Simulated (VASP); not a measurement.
# Residence time, coverage and desorption peak of molecular Cl₂ on ZnSe(110)

## Problem

Chlorine is used to etch zinc chalcogenides. Whoever sets the gas pressure and substrate temperature needs to know whether intact Cl₂ collects on the surface or leaves almost at once, and at what temperature a cold, dosed surface would release it.

Consider one Cl₂ molecule in each computed cell of a ZnSe(110) surface; this cell spans two primitive surface cells. The table gives total energies computed with the PBEsol functional, together with the chosen process conditions and heating ramp. A starting structure for one or more of the runs came from the Crystallography Open Database.

| quantity | symbol | value | unit | origin |
| --- | --- | --- | --- | --- |
| total energy of slab with molecule, relaxed | $E_{s+m}$ | −54.664 | eV | computed [1] |
| total energy of the clean slab | $E_s$ | −50.633 | eV | computed [1] |
| total energy of the free molecule | $E_m$ | −3.817 | eV | computed [1] |
| area of the cell, taken as the area of a site | $A$ | 45.43 | Å² | from the cell |
| mass of the molecule | $M$ | 70.9 | u | tabulated atomic masses |
| attempt rate | $\nu$ | 1.00×10¹⁵ | 1/s | chosen condition |
| substrate and gas temperature | $T$ | 450 | K | chosen condition |
| partial pressure | $p$ | 10 | Pa | chosen condition |
| heating rate | $\beta$ | 5 | K/s | chosen condition |

[1] Computed: VASP 6.6.1, plane waves and PAW, slab, PBEsol.

Constants: $k_B$ = 8.6173×10⁻⁵ eV/K; $k_B$ = 1.3806×10⁻²³ J/K; $u$ = 1.6605×10⁻²⁷ kg.

1. Find the binding energy and the mean residence time at process temperature.
2. Find the coverage held by the chosen pressure.
3. Find the peak temperature of first-order desorption on the linear ramp, starting from filled sites.
4. Decide whether an error in the binding energy could overturn the answer to part 2.

## Solution

### Binding and escape

The binding energy is the energy of the separated slab and molecule less that of the two together:

$$E_b=E_s+E_m-E_{s+m}$$

$$E_b=-50.633-3.817+54.664=0.214\ \text{eV}$$

If adsorption has no barrier, this is also the desorption energy. Zero-point energy is neglected. With independent molecules, each leaves at the rate $\nu\exp(-E_b/k_BT)$, and the mean residence time is the inverse:

$$\tau=\frac{1}{\nu}\exp\left(\frac{E_b}{k_BT}\right)$$

$$\tau=\frac{1}{1.00\times10^{15}\ \text{s}^{-1}}\exp\left(\frac{0.214}{8.6173\times10^{-5}\times450}\right)=2.49\times10^{-13}\ \text{s}$$

At this temperature the thermal motion of a free Cl₂ molecule along the surface normal covers very roughly 2 Å in a picosecond. The calculated time is therefore shorter than the time needed to enter and leave the attractive region. It describes a bounce, not a stay, and the picture of a molecule settled in a well before it escapes has reached its limit.

### Arrival against departure

Kinetic theory gives the flux of an ideal gas on a surface. The factor $10^{-20}$ converts from m⁻² to Å⁻²:

$$\Phi=\frac{p}{\sqrt{2\pi Mu\,k_BT}}\times10^{-20}$$

Here $M$ is the mass in atomic mass units and $k_B$ is in J/K:

$$\Phi=\frac{10\times10^{-20}}{\sqrt{2\pi\times70.9\times1.6605\times10^{-27}\times1.3806\times10^{-23}\times450}}=1480\ \text{Å}^{-2}\,\text{s}^{-1}$$

Let every molecule that strikes an empty site be held, and let each site of area $A$ hold one molecule. In the steady state,

$$\Phi A(1-\theta)=\frac{\theta}{\tau},\qquad \frac{\theta}{1-\theta}=\Phi A\tau\equiv x$$

This is Langmuir's isotherm. The numbers give

$$x=1480\times45.43\times2.49\times10^{-13}=1.67\times10^{-8}$$

$$\theta=\frac{x}{1+x}=\frac{1.67\times10^{-8}}{1+1.67\times10^{-8}}=1.67\times10^{-8}$$

The surface is practically bare of intact Cl₂. This does not make it bare of chlorine: molecules may dissociate and leave Zn–Cl bonds, a path that this model excludes.

### The desorption ramp

With no gas arriving and $dT/dt=\beta$, the coverage obeys

$$\frac{d\theta}{dT}=-\frac{\nu}{\beta}\,\theta\exp\left(-\frac{E_b}{k_BT}\right)$$

Setting the temperature derivative of the desorption rate to zero gives the peak condition

$$\frac{E_b}{k_BT_p^2}=\frac{\nu}{\beta}\exp\left(-\frac{E_b}{k_BT_p}\right)$$

or, after taking logarithms,

$$\frac{E_b}{k_BT_p}=\ln\frac{\nu T_p}{\beta}-\ln\frac{E_b}{k_BT_p}$$

Redhead's form replaces the last logarithm by 3.64. Since $T_p$ remains inside the other logarithm, the equation is solved by repetition. A first guess takes $E_b/k_BT$ as 30:

$$T_0=\frac{0.214}{30\times8.6173\times10^{-5}}=82.8\ \text{K}$$

The first pass gives

$$T_1=\frac{0.214}{8.6173\times10^{-5}\,[\ln(1.00\times10^{15}\times82.8/5)-3.64]}$$

$$T_1=\frac{0.214}{8.6173\times10^{-5}\,(37.35-3.64)}=73.7\ \text{K}$$

Putting $T_1$ into the logarithm gives the second pass:

$$T_p=\frac{0.214}{8.6173\times10^{-5}\,(37.23-3.64)}=73.9\ \text{K}$$

A further pass would change the logarithm by less than 0.01. The term replaced by the constant is

$$\ln\frac{E_b}{k_BT_p}=\ln\left(\frac{0.214}{8.6173\times10^{-5}\times73.9}\right)=3.51$$

### Closed form against the full rate law

The reference is a numerical integration of the rate law with the same energy, attempt rate and ramp. To repeat it, start with filled sites well below the peak, advance the equation for $d\theta/dT$ in steps much smaller than 0.1 K, and find the temperature at which $\nu\theta\exp(-E_b/k_BT)$ is greatest.

| quantity | this estimate | held against | unit | estimate less reference |
| --- | --- | --- | --- | --- |
| peak temperature | 73.9 | 73.7 (a) | K | +0.20 (+0.3 %) |

(a) Numerical integration of the first-order rate law with the same energy, rate and ramp.

The closed form lies 0.2 K high. Its constant exceeds the true logarithm by 0.13, which makes the denominator too small by about 0.4 %; this explains the sign and size of the miss. The comparison tests Redhead's approximation, not the binding energy or the attempt rate.

A measured ramp could look different. Solid chlorine binds its molecules more strongly than this calculated surface does, so dosed molecules may gather into islands instead of leaving as isolated ones.

### The binding energy limits the answer

PBEsol has no dispersion term, which tends to make the binding too weak. Yet the nearest Cl–Zn distance is 2.45 Å, short enough for a chemical bond, and functionals of this kind often overbind halogens that draw charge from a surface. The two errors oppose each other, and the sign of their sum is not settled here. An error of 0.1 or 0.2 eV is plausible.

At 450 K, an increase of 0.1 eV lengthens $\tau$ by somewhat more than a factor of ten. While the surface is nearly empty, $\theta$ grows by the same factor. Half coverage requires $x=1$, nearly eight decades above the value found; at about 0.09 eV a decade, this would take roughly 0.7 eV of additional binding. For the geometry computed here, the plausible error cannot overturn the conclusion that intact Cl₂ leaves the surface practically bare. Only one site and one upright orientation were considered; another geometry could bind more strongly, and would have to supply most of that extra energy to change the answer.

The peak temperature is much less secure. It is nearly proportional to $E_b$, so an error of 0.1 eV shifts it by almost half its value. The chosen attempt rate matters less there: a tenfold increase lowers the peak by about 7 %, whereas it lowers both $\tau$ and $\theta$ tenfold.

Measured cost of this study's runs, whether or not they are used above (VASP, PBEsol, cutoff 300 eV), all on 4 MPI ranks of Intel Xeon 6975P-C (Granite Rapids), shared host:

| run | formula | atoms | k-mesh | wall time |
| --- | --- | --- | --- | --- |
| relaxation of atoms | ZnSe | 16 | 2×3×1 | 3.3 min |
| SCF and DOS | ZnSe | 16 | 2×3×1 | 30 s |
| relaxation of atoms | Cl | 2 | 1×1×1 | 6.6 s |
| relaxation of atoms | Zn4Se4Cl | 18 | 2×3×1 | 23 s |
| SCF and DOS | Zn4Se4Cl | 18 | 2×3×1 | 26 s |
| SCF | Zn4Se4Cl | 18 | 2×3×1 | 17 s |
